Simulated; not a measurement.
**Grüneisen parameters and expansion of HfS2 (P-3m1)**

Which modes of HfS2 drive its thermal expansion? The starting cell is a computed one from a database.

Program: an electronic-structure code. Level of theory: DFT LDA, scalar-relativistic, plane waves, PAW; PAW set soft_1. Results are calculated unless marked as measured.

### Step 1. The structure

It takes space group P-3m1 (No. 164, trigonal). The conventional cell has a = 3.640 Å, b = 3.640 Å, c = 6.056 Å, α = 90.00°, β = 90.00°, γ = 120.00°. Nearest to Hf lie 6 S at 2.54 Å. S has 3 Hf at 2.54 Å nearest. Farther neighbours and most contacts between anions are not listed.

### Step 2. A first coarse run

Before spending time, one coarse run tells the gap and the pressure of the starting cell.

Input file input.yaml:

```yaml
crystal:
  lattice:
    - [3.63966418, 0.0, 0.0]
    - [-1.81983209, 3.1520416411, 0.0]
    - [0.0, 0.0, 6.05556247]
  atoms:
    - { symbol: Hf, position: [0.0, 0.0, 0.0] }
    - { symbol: S, position: [0.66666667, 0.33333333, 0.76395205] }
    - { symbol: S, position: [0.33333333, 0.66666667, 0.23604795] }
kpoints:
  mp_grid: { grid: [6, 6, 4] }
hamiltonian:
  xc: lda
  pseudopotentials: { kind: paw, paw: { folder: soft_1 }, xc_functional: pbe }
scf:
  occupations: { method: gaussian, width: 0.1 }
  lower_state_search: "off"
output:
  forces: true
  stress: true
  eigenvalues: true
```

Command:

```console
dft run input.yaml --threads 18 --pin off --max-ram 92160MiB --backend cuda --events-out ev --progress --plain --runs-dir out --max-vram 78GiB
```

Numbers of over 12 decimals in the logs are rounded to 6 here.

What it wrote:

```text
Engine: dft, aarch64-unknown-linux-gnu
Pseudopotentials: kind: paw
Pseudopotential: Hf, paw, valence charge 26, recommended cutoff 420 eV (normal), soft_1/Hf.paw
Pseudopotential: S, paw, valence charge 6, recommended cutoff 420 eV (normal), soft_1/S.paw
Functional definition: SPW92
  exchange = slater_x
  correlation = pw_c
device memory: the entry about to start is reckoned to put 1.0 GiB on a device that reports 130.1 GiB free (of which the cap on the GPU budget leaves the run 78.0 GiB)
GPU FFT provider: cuFFT
GPU libraries: cuBLAS 13.8.1, cuFFT 12.4.0, cuSOLVER 12.3.2
GPU matrix products: emulated (plane waves: as basis.precision tells), large ones in fixed point in workspaces of 1.00 GiB
Crystal: 3 atoms, lattice volume = 69.472 Å³
Basis set: ecut = 420 eV, 1317 PW (Γ)
Bands: 23, of which v1, the nominal top of the filled ones, is band 19 counted from 1 (18 counted from 0)
Symmetry: 12 space group operations
Space group: P-3m1 (ITA 164), of the structure as read, at distance tolerance 4.1e-5 Å
k-points: 24 of 144
Non-local potential: Hf, projectors of the file, l = 0: 3, l = 1: 2, l = 2: 2, l = 3: 3
Non-local potential: S, projectors of the file, l = 0: 2, l = 1: 2, l = 2: 1
PAW form: soft (Blöchl's): semilocal exchange-correlation on the pseudo side does not see the compensation charge
PAW frozen core: Hf, regenerated for the run's functional, and the local potential with it (the file was generated under x = pbe(κ = 0.804, μ = 0.219515), c = pbe(β = 0.066725))
PAW frozen core: S, regenerated for the run's functional, and the local potential with it (the file was generated under x = pbe(κ = 0.804, μ = 0.219515), c = pbe(β = 0.066725))
PAW one-centre angular grid: Hf, 590 points (default); XC on 64 Gauss nodes
PAW one-centre angular grid: S, 110 points (default); XC on 64 Gauss nodes
Initial density: superposition of atomic densities (chi_scale 0.1, normalization cell, long waves kept (reshape's long-wave potential 0.09 eV rms))
Initial wavefunctions: pseudopotential atomic-orbital guess
GPU buffer pool allocated for 28125 grid points (all kernels)
GPU transforms: local potential and band sums: pruned to the plane-wave sphere, on 25×25×45
Functional: x = slater, c = lda
SCF iter   1: F=—  HF=-17222.972797 eV  |F-HF|=—  |Δ(HF+E_count)|=         —  Δρ=6.05e-2  dr2=7.78e0  ethr=3.10e-3  ⟨swp⟩=6.1  Hψ=2645  notcnv=0
preconditioner: auto → Resta (q_TF=auto, 2.467 Å⁻¹)  ε∞=4.9  [insulator: Δε(μ)=0.488 eV  Ē_g=12.318 eV  σ=0.100 eV  W_gap=1.00  n_scr=22 (ndim 8)  ℏωp=24.4 eV  f_vac=0.057  D(μ)=0.00/eV (n_scr^D=0)  ε∞_Penn≈4.9]
SCF iter   2: F=—  HF=-17221.466313 eV  |F-HF|=—  |Δ(HF+E_count)|=    1.51e0  Δρ=2.24e-2  dr2=5.89e-1  ethr=3.10e-3  ⟨swp⟩=3.0  Hψ=1318  notcnv=0
SCF iter   3: F=—  HF=-17221.274100 eV  |F-HF|=—  |Δ(HF+E_count)|=   1.92e-1  Δρ=1.11e-2  dr2=1.37e-1  ethr=1.55e-3  ⟨swp⟩=2.0  Hψ=1007  notcnv=0
SCF iter   4: F=—  HF=-17221.237558 eV  |F-HF|=—  |Δ(HF+E_count)|=   3.65e-2  Δρ=5.03e-3  dr2=1.95e-2  ethr=3.61e-4  ⟨swp⟩=2.0  Hψ=1104  notcnv=0
SCF iter   5: F=—  HF=-17221.234679 eV  |F-HF|=—  |Δ(HF+E_count)|=   2.88e-3  Δρ=1.69e-3  dr2=2.31e-3  ethr=5.13e-5  ⟨swp⟩=2.0  Hψ=1066  notcnv=0
SCF iter   6: F=—  HF=-17221.234495 eV  |F-HF|=—  |Δ(HF+E_count)|=   1.84e-4  Δρ=3.82e-4  dr2=1.28e-4  ethr=6.08e-6  ⟨swp⟩=2.0  Hψ=892  notcnv=0
SCF iter   7: F=—  HF=-17221.234613 eV  |F-HF|=—  |Δ(HF+E_count)|=   1.18e-4  Δρ=9.78e-5  dr2=1.61e-5  ethr=3.36e-7  ⟨swp⟩=2.1  Hψ=954  notcnv=0
SCF iter   8: F=—  HF=-17221.234578 eV  |F-HF|=—  |Δ(HF+E_count)|=   3.47e-5  Δρ=2.24e-5  dr2=3.94e-7  ethr=4.24e-8  ⟨swp⟩=2.0  Hψ=905  notcnv=0
SCF iter   9: F=-17221.234578 eV  HF=-17221.234578 eV  |F-HF|=7.30e-9  |Δ(HF+E_count)|=   1.29e-7  Δρ=5.51e-6  dr2=3.18e-8  ethr=2.63e-10  ⟨swp⟩=6.8  Hψ=2932  notcnv=0
SCF 1 converged in 9 iterations: F = -17221.234578 eV  dr2 = 3.18e-8
  greatest PAW one-centre occupation: 0.998 electrons in one spin orbital (limit 2), on the Hf atom at site 0 (counted from 0), in its partial waves of l = 3
SCF converged after 9 iterations
Free energy (F): -17221.234578 eV
Harris-Foulkes:  -17221.234578 eV  (|F-HF|=7.30e-9)
Internal energy: -17221.234578 eV  (E = F + TS)
E sigma→0 (E₀):  -17221.234578 eV
Fermi energy:    8.127807 eV
--- Per-component energies (eV) ---
  E_band       = -261.521560
  E_kinetic    = 616.883046
  E_local      = -9767.059082  (includes V_loc(G=0)·N_el)
  E_nonlocal   = 145.872602
  E_hartree    = 4624.944285
  E_xc         = -439.770641
  E_vxc        = -419.548437  (∫ρ·V_xc dr)
  E_paw        = -8608.563940  (= ΣΔE_a)
  E_vpaw       = -87.549413  (= ΣTr[D̂ρ^β])
  E_aug_tail   = 0.000102  (compensation charges beyond the density's cutoff)
  E_ewald      = -3796.304433
  E_core_change = 2.763483  (= ΣΔE_core)
  E_smearing   = -0.000000  (= −TS)
  E_closure    = 0.000000  (closes the sum)
  Σ components = -17221.234578   (vs F -17221.234578, Δ=0.00e0)
--- Forces (eV/Å), atoms counted from 1 ---
  atom   1  Hf    -0.00000000     0.00000000    -0.00000000
  atom   2  S      0.00000000     0.00000000     0.21932716
  atom   3  S      0.00000000    -0.00000000    -0.21932716
  max |Σ_I F_I| component: 2.78e-17 eV/Å
--- Stress (GPa, compression-positive) ---
       -4.367232       0.000000       0.000000
        0.000000      -4.367232       0.000000
        0.000000       0.000000      -2.823444
  P = ⅓ Tr σ = -3.8526 GPa (-38.526 kbar)
--- Band table (eV; the first three rows and the last of 24) ---
  k-point 0: bands = [... 15 lower, 4.8359, 7.5718, 7.6084, 7.6084, 9.4799, 9.4799, 10.1461, 12.8152]
  k-point 1: bands = [... 15 lower, 4.8488, 6.7865, 7.5621, 7.5621, 9.4648, 9.4648, 10.3246, 13.2745]
  k-point 2: bands = [... 15 lower, 4.8619, 5.9553, 7.5166, 7.5166, 9.4494, 9.4494, 10.4051, 13.4434]
  k-point 23: bands = [... 15 lower, 3.9743, 5.5633, 5.8525, 5.8525, 10.2303, 10.9149, 10.9149, 13.7341]
```

The job ended after 1.2 s (1 × NVIDIA GB200 with 18 threads of Arm Neoverse V2, shared host; peak memory 1.1 GiB; 2 s of CPU time).

A gap read on the k-mesh alone can miss the band edges.

Numbers from this step:

```yaml
pressure: -3.853 GPa
gap_on_the_k_mesh: 1.040 eV
volume_per_atom: 23.16 Å³/atom
```

Force by atom:

| atom | x (eV/Å) | y (eV/Å) | z (eV/Å) | size |
| --- | --- | --- | --- | --- |
| Hf1 | 0.000 | 0.000 | 0.000 | 0.000 |
| S2 | 0.000 | 0.000 | 0.219 | 0.219 |
| S3 | 0.000 | 0.000 | -0.219 | 0.219 |

The start is under -3.9 GPa at this level and looks like an insulator or semiconductor on this mesh.

### Step 3. Finding the static equilibrium

The vibrations must be taken about the equilibrium of this functional, not about the starting cell, so the structure is relaxed.

input.yaml, the sections that differ from step 2:

```yaml
kpoints:
  mp_grid: { grid: [9, 9, 6] }
scf:
  occupations: { method: gaussian, width: 0.02 }
  lower_state_search: "off"
relax:
  adjacent_minimum: "off"
  f_tol: 0.005
  max_steps: 80
  cell: { stress_tol: 0.05 }
# crystal, hamiltonian, output: as in step 2
```

What it wrote:

```text
[...]
Crystal: 3 atoms, lattice volume = 69.472 Å³
Basis set: ecut = 420 eV, 1317 PW (Γ)
Bands: 23, of which v1, the nominal top of the filled ones, is band 19 counted from 1 (18 counted from 0)
Symmetry: 12 space group operations
[...]
k-points: 62 of 486
[...]
SCF iter   1: F=—  HF=-17222.990489 eV  |F-HF|=—  |Δ(HF+E_count)|=         —  Δρ=6.06e-2  dr2=7.83e0  ethr=3.10e-3  ⟨swp⟩=6.1  Hψ=6719  notcnv=0
[...]
SCF iter   2: F=—  HF=-17221.479016 eV  |F-HF|=—  |Δ(HF+E_count)|=    1.51e0  Δρ=2.24e-2  dr2=5.92e-1  ethr=3.10e-3  ⟨swp⟩=3.0  Hψ=3432  notcnv=0
[...]
SCF iter   9: F=-17221.246015 eV  HF=-17221.246015 eV  |F-HF|=3.93e-9  |Δ(HF+E_count)|=   1.51e-7  Δρ=5.75e-6  dr2=3.24e-8  ethr=2.63e-10  ⟨swp⟩=6.8  Hψ=7862  notcnv=0
SCF 1 converged in 9 iterations: F = -17221.246015 eV  dr2 = 3.24e-8
[...]
relax step   1: F+E_penalty+E_count = -17221.24601454 eV  Δ(F+E_penalty+E_count) = +0.000e0 eV  max|allowed force component| = 2.098e-1 eV/Å  Δτ_max = 0.0000 Å  P = -3.928 GPa  Ω = 69.472 Å³  (9 SCF iters, dr2 threshold 1.00e-7 eV, accepted)
[...]
Crystal: 3 atoms, lattice volume = 61.421 Å³
Basis set: ecut = 420 eV, 1189 PW (Γ)
[...]
iter 1 solved again at ethr=1.36e-3 eV; its pass at ethr=3.10e-3 eV (dr2=5.17e-1 eV) is discarded
[...]
SCF iter   2: F=—  HF=-17221.294583 eV  |F-HF|=—  |Δ(HF+E_count)|=   9.88e-2  Δρ=5.35e-3  dr2=5.04e-2  ethr=1.36e-3  ⟨swp⟩=2.6  Hψ=2062  notcnv=0
[...]
SCF iter   8: F=-17221.277449 eV  HF=-17221.277449 eV  |F-HF|=2.50e-8  |Δ(HF+E_count)|=   9.55e-8  Δρ=4.96e-6  dr2=2.25e-8  ethr=7.89e-10  ⟨swp⟩=6.4  Hψ=7212  notcnv=0
SCF 2 converged in 8 iterations: F = -17221.277449 eV  dr2 = 2.25e-8
relax step   2: F+E_penalty+E_count = -17221.27744851 eV  Δ(F+E_penalty+E_count) = -3.143e-2 eV  max|allowed force component| = 4.979e-2 eV/Å  Δτ_max = 0.1089 Å  P = +2.041 GPa  Ω = 61.421 Å³  energy of the carried Pulay correction = +2.176e-3 eV  (8 SCF iters, dr2 threshold 3.00e-7 eV, accepted)
[...]
Crystal: 3 atoms, lattice volume = 63.403 Å³
[...]
SCF 3 converged in 7 iterations: F = -17221.310954 eV  dr2 = 6.19e-8
relax step   3: F+E_penalty+E_count = -17221.31095442 eV  Δ(F+E_penalty+E_count) = -3.351e-2 eV  max|allowed force component| = 2.663e-2 eV/Å  Δτ_max = 0.0221 Å  P = -0.322 GPa  Ω = 63.403 Å³  energy of the carried Pulay correction = +1.615e-3 eV  (7 SCF iters, dr2 threshold 3.00e-7 eV, accepted)
[...]
relax step   4: F+E_penalty+E_count = -17221.31292753 eV  Δ(F+E_penalty+E_count) = -1.973e-3 eV  max|allowed force component| = 6.630e-2 eV/Å  Δτ_max = 0.0035 Å  P = +0.166 GPa  Ω = 62.948 Å³  energy of the carried Pulay correction = +1.743e-3 eV  (5 SCF iters, dr2 threshold 3.00e-7 eV, accepted)
[...]
relax step   5: F+E_penalty+E_count = -17221.31446954 eV  Δ(F+E_penalty+E_count) = -1.542e-3 eV  max|allowed force component| = 9.008e-3 eV/Å  Δτ_max = 0.0269 Å  P = +0.026 GPa  Ω = 62.028 Å³  energy of the carried Pulay correction = +2.002e-3 eV  (7 SCF iters, dr2 threshold 2.75e-7 eV, accepted)
[...]
relax step   6: F+E_penalty+E_count = -17221.31453085 eV  Δ(F+E_penalty+E_count) = -6.131e-5 eV  max|allowed force component| = 3.963e-4 eV/Å  Δτ_max = 0.0066 Å  P = -0.013 GPa  Ω = 62.292 Å³  energy of the carried Pulay correction = +1.928e-3 eV  (6 SCF iters, dr2 threshold 3.52e-8 eV, accepted)
[...]
SCF iter   3: F=—  HF=-17221.313044 eV  |F-HF|=—  |Δ(HF+E_count)|=   6.36e-8  Δρ=3.99e-5  dr2=1.82e-7  ethr=2.66e-9  ⟨swp⟩=2.0  Hψ=2433  notcnv=0
[...]
SCF iter   7: F=-17221.313044 eV  HF=-17221.313044 eV  |F-HF|=3.64e-12  |Δ(HF+E_count)|=  2.18e-11  Δρ=1.48e-7  dr2=1.25e-11  ethr=1.00e-12  ⟨swp⟩=7.0  Hψ=7663  notcnv=0
SCF 7 converged in 7 iterations: F = -17221.313044 eV  dr2 = 1.25e-11
relax step   7: F+E_penalty+E_count = -17221.31304362 eV  Δ(F+E_penalty+E_count) = +1.487e-3 eV  max|allowed force component| = 4.716e-4 eV/Å  Δτ_max = 0.0000 Å  P = -0.024 GPa  Ω = 62.292 Å³  stress off target by 3.83e-2 GPa  SCF on the basis re-selected at this cell (its energy is not comparable with the rows above)  (7 SCF iters)
basis re-selected at this cell: Δ(F+E_penalty+E_count) = +1.487e-3 eV, ΔP = -0.011 GPa vs the last step (what re-selecting the basis moved, of the pressure what is left beyond the Pulay correction that the steps carried, after the strain that the cell walked since its last selection, with what the two solves' SCF thresholds leave and, on support functions, any second-order correction that the steps lacked; it is no measure of the basis error at this ecutwfc). The dense FFT grid was sized anew with the basis: this SCF ran on 24×24×40 points, the steps before it on 25×25×45, so part of this shift can come from that change (see relax.cell in the input reference). [rest of the remark cut]
SCF converged after 7 iterations
Free energy (F): -17221.313044 eV
[...]
Internal energy: -17221.313044 eV  (E = F + TS)
E sigma→0 (E₀):  -17221.313044 eV
Fermi energy:    9.797636 eV
[...]
--- Forces (eV/Å), atoms counted from 1 ---
  atom   1  Hf     0.00000000     0.00000000     0.00000000
  atom   2  S      0.00000000     0.00000000    -0.00047164
  atom   3  S      0.00000000    -0.00000000     0.00047164
  max |Σ_I F_I| component: 9.25e-18 eV/Å
--- Stress (GPa, compression-positive) ---
       -0.016832      -0.000000       0.000000
        0.000000      -0.016832       0.000000
        0.000000       0.000000      -0.038253
  P = ⅓ Tr σ = -0.0240 GPa (-0.240 kbar)
--- Band table (eV; the first three rows and the last of 62) ---
  k-point 0: bands = [... 15 lower, 6.4189, 9.3218, 9.3218, 9.4875, 11.1513, 11.1513, 11.6842, 14.6115]
  k-point 1: bands = [... 15 lower, 6.4337, 8.9134, 9.2684, 9.2684, 11.1349, 11.1349, 11.8701, 14.7573]
  k-point 2: bands = [... 15 lower, 6.4642, 7.8308, 9.1641, 9.1641, 11.1017, 11.1017, 12.0390, 15.0755]
  k-point 61: bands = [... 15 lower, 5.4536, 6.8237, 7.4023, 7.4023, 12.0533, 12.4762, 12.4762, 15.7676]
--- Relaxed structure (6 steps of the walk, 6 accepted, 1 SCFs on fresh bases) ---
  F+E_penalty+E_count = -17221.31304362 eV   max|allowed force component| = 4.716e-4 eV/Å   (the final SCF, on the basis selected at the relaxed cell)
  cell:  # Å, volume = 62.2917 Å³
    - [3.556922, 0, -2.259717228591059e-17]
    - [-1.778461, 3.080384, 1.1298586142955292e-17]
    - [-3.759648738340768e-17, 0, 5.685268]
  atoms:
    - { symbol: Hf, position: [0, 0, -1.9097851323427455e-19] }
    - { symbol: S, position: [0.666667, 0.333333, 0.745695] }
    - { symbol: S, position: [0.333333, 0.666667, 0.254305] }
```

Elapsed: 10 s, on 1 × NVIDIA GB200 with 18 threads; peak memory 1.1 GiB; 23 s of CPU time.

Step by step:

| step | energy less that of the first step (eV) | largest force component (eV/Å) | pressure (GPa) | volume (Å³) |
| --- | --- | --- | --- | --- |
| 1 | 0.0000 | 0.2098 | -3.93 | 69.47 |
| 2 | -0.0314 | 0.0498 | 2.04 | 61.42 |
| 3 | -0.0649 | 0.0266 | -0.32 | 63.40 |
| 4 | -0.0669 | 0.0663 | 0.17 | 62.95 |
| 5 | -0.0685 | 0.0090 | 0.03 | 62.03 |
| 6 | -0.0685 | 0.0004 | -0.01 | 62.29 |
| 7* | -0.0670 | 0.0005 | -0.02 | 62.29 |

Relaxation steps marked * repeat the geometry before them on a plane-wave basis chosen anew for their cell, so energy and pressure can jump there.

The run keeps the 12 symmetry operations that it works with, so distortions that break them were not tested.

| conventional cell, symmetrised | before | after | change |
| --- | --- | --- | --- |
| a (Å) | 3.640 | 3.557 | -2.3 % |
| b (Å) | 3.640 | 3.557 | -2.3 % |
| c (Å) | 6.056 | 5.685 | -6.1 % |
| volume (Å³/atom) | 23.16 | 20.76 | -10.3 % |

The atoms that moved most (Å, as changes of fractional coordinates times the final cell):

| atom | dx | dy | dz | length |
| --- | --- | --- | --- | --- |
| S2 | 0.000 | 0.000 | -0.104 | 0.104 |
| S3 | 0.000 | 0.000 | 0.104 | 0.104 |

Final coordinates:

```xyz
3
Lattice="3.5569 0.0000 0.0000 -1.7785 3.0804 0.0000 0.0000 0.0000 5.6853" Properties=species:S:1:pos:R:3 pbc="T T T"
Hf    0.0000    0.0000    0.0000
S     1.7785    1.0268    4.2395
S     0.0000    2.0536    1.4458
```

This step gave:

```
pressure          : -0.02397 GPa
gap on the k-mesh : 0.6214 eV
volume per atom   : 20.76 Å³/atom
```

The relaxation ends with a largest force component of 4.7e-4 eV/Å and a pressure of -0.02 GPa.

### Step 4. A second relaxation

The relaxation is run once more from where the first one ended, as the script does after a large change of volume or of the gap, with mesh and occupations reviewed.

input.yaml, the sections that differ from step 3:

```yaml
crystal:
  lattice:
    - [3.5569216026, 0.0, 0.0]
    - [-1.7784608013, 3.0803844672, 0.0]
    - [0.0, 0.0, 5.6852684718]
  atoms:
    - { symbol: Hf, position: [0.0, 0.0, 0.0] }
    - { symbol: S, position: [0.6666666667, 0.3333333333, 0.7456948486] }
    - { symbol: S, position: [0.3333333333, 0.6666666667, 0.2543051514] }
# kpoints, hamiltonian, scf, output, relax: as in step 3
```

What it wrote:

```text
[...]
GPU FFT provider: cuFFT
GPU libraries: cuBLAS 13.8.1, cuFFT 12.4.0, cuSOLVER 12.3.2
[...]
Crystal: 3 atoms, lattice volume = 62.292 Å³
Basis set: ecut = 420 eV, 1213 PW (Γ)
Bands: 23, of which v1, the nominal top of the filled ones, is band 19 counted from 1 (18 counted from 0)
Symmetry: 12 space group operations
[...]
k-points: 62 of 486
[...]
--- Relaxed structure (1 steps of the walk, 1 accepted, 1 SCFs on fresh bases) ---
[...]
cell:  # Å, volume = 62.2917 Å³
    - [3.556922, 0.0, 0.0]
    - [-1.778461, 3.080384, 0.0]
    - [0.0, 0.0, 5.6852684718]
  atoms:
    - { symbol: Hf, position: [0.0, 0.0, 0.0] }
    - { symbol: S, position: [0.666667, 0.333333, 0.745695] }
    - { symbol: S, position: [0.333333, 0.666667, 0.2543051514] }
[key lines of the parts left out:]
SCF converged after 8 iterations
Free energy (F): -17221.313044 eV
Fermi energy:    9.797635 eV
P = ⅓ Tr σ = -0.0240 GPa (-0.240 kbar)
```

Elapsed: 3.2 s, on 1 × NVIDIA GB200 with 18 threads; peak memory 1.1 GiB.

Little changed from the start: no atom moved by 0.005 Å and no cell edge by 0.1 %.

### Step 5. Tight relaxation

The relaxation is repeated with tighter thresholds on force and stress, since phonons are sensitive to what is left; a change of mesh or smearing in the input moves the cell too.

input.yaml, as its differences from that of step 4:

```diff
@@ -15,3 +15,3 @@
 scf:
-  occupations: { method: gaussian, width: 0.02 }
+  occupations: { method: fixed }
   lower_state_search: "off"
@@ -23,4 +23,4 @@
   adjacent_minimum: "off"
-  f_tol: 0.005
-  max_steps: 80
-  cell: { stress_tol: 0.05 }
+  f_tol: 0.001
+  max_steps: 60
+  cell: { stress_tol: 0.01 }
```

What it wrote:

```text
[...]
Crystal: 3 atoms, lattice volume = 62.292 Å³
Basis set: ecut = 420 eV, 1213 PW (Γ)
Bands: 23, of which v1, the nominal top of the filled ones, is band 19 counted from 1 (18 counted from 0)
Symmetry: 12 space group operations
[...]
k-points: 62 of 486
[...]
--- Relaxed structure (3 steps of the walk, 3 accepted, 1 SCFs on fresh bases) ---
[...]
cell:  # Å, volume = 62.2260 Å³
    - [3.556627, 0.0, -3.83728976707003e-19]
    - [-1.778313, 3.080129, 1.918644883534983e-19]
    - [-6.133399879732672e-19, 0, 5.680215]
  atoms:
    - { symbol: Hf, position: [0, 0, 0] }
    - { symbol: S, position: [0.666667, 0.333333, 0.745472] }
    - { symbol: S, position: [0.333333, 0.666667, 0.254528] }
[key lines of the parts left out:]
SCF converged after 8 iterations
Free energy (F): -17221.313058 eV
Fermi energy:    9.510143 eV
P = ⅓ Tr σ = 0.0048 GPa (0.048 kbar)
```

Elapsed: 6.1 s, on 1 × NVIDIA GB200 with 18 threads; peak memory 1.1 GiB.

Little changed from the start: no atom moved by 0.005 Å and no cell edge by 0.1 %.

Numbers from this step:

```yaml
pressure: 0.004849 GPa
gap_on_the_k_mesh: 0.6151 eV
volume_per_atom: 20.74 Å³/atom
```

The residual pressure is 0.0048 GPa, small enough for phonons.

(Continued in part 2 of 4.)

[Logs are printed without paths, hosts, clocks, repeated set-up lines and the standing remarks that a program may print on its own settings, such as how far it seeks lower states.]

[Hosts, paths, dates, database ids (printed as entryN), source tags and the programs' standing remarks are cut or masked in the printed files.]

[A step with changed settings may run another functional than the one named; its input shows which.]

[Of the runs on displaced cells, only some may be shown.]
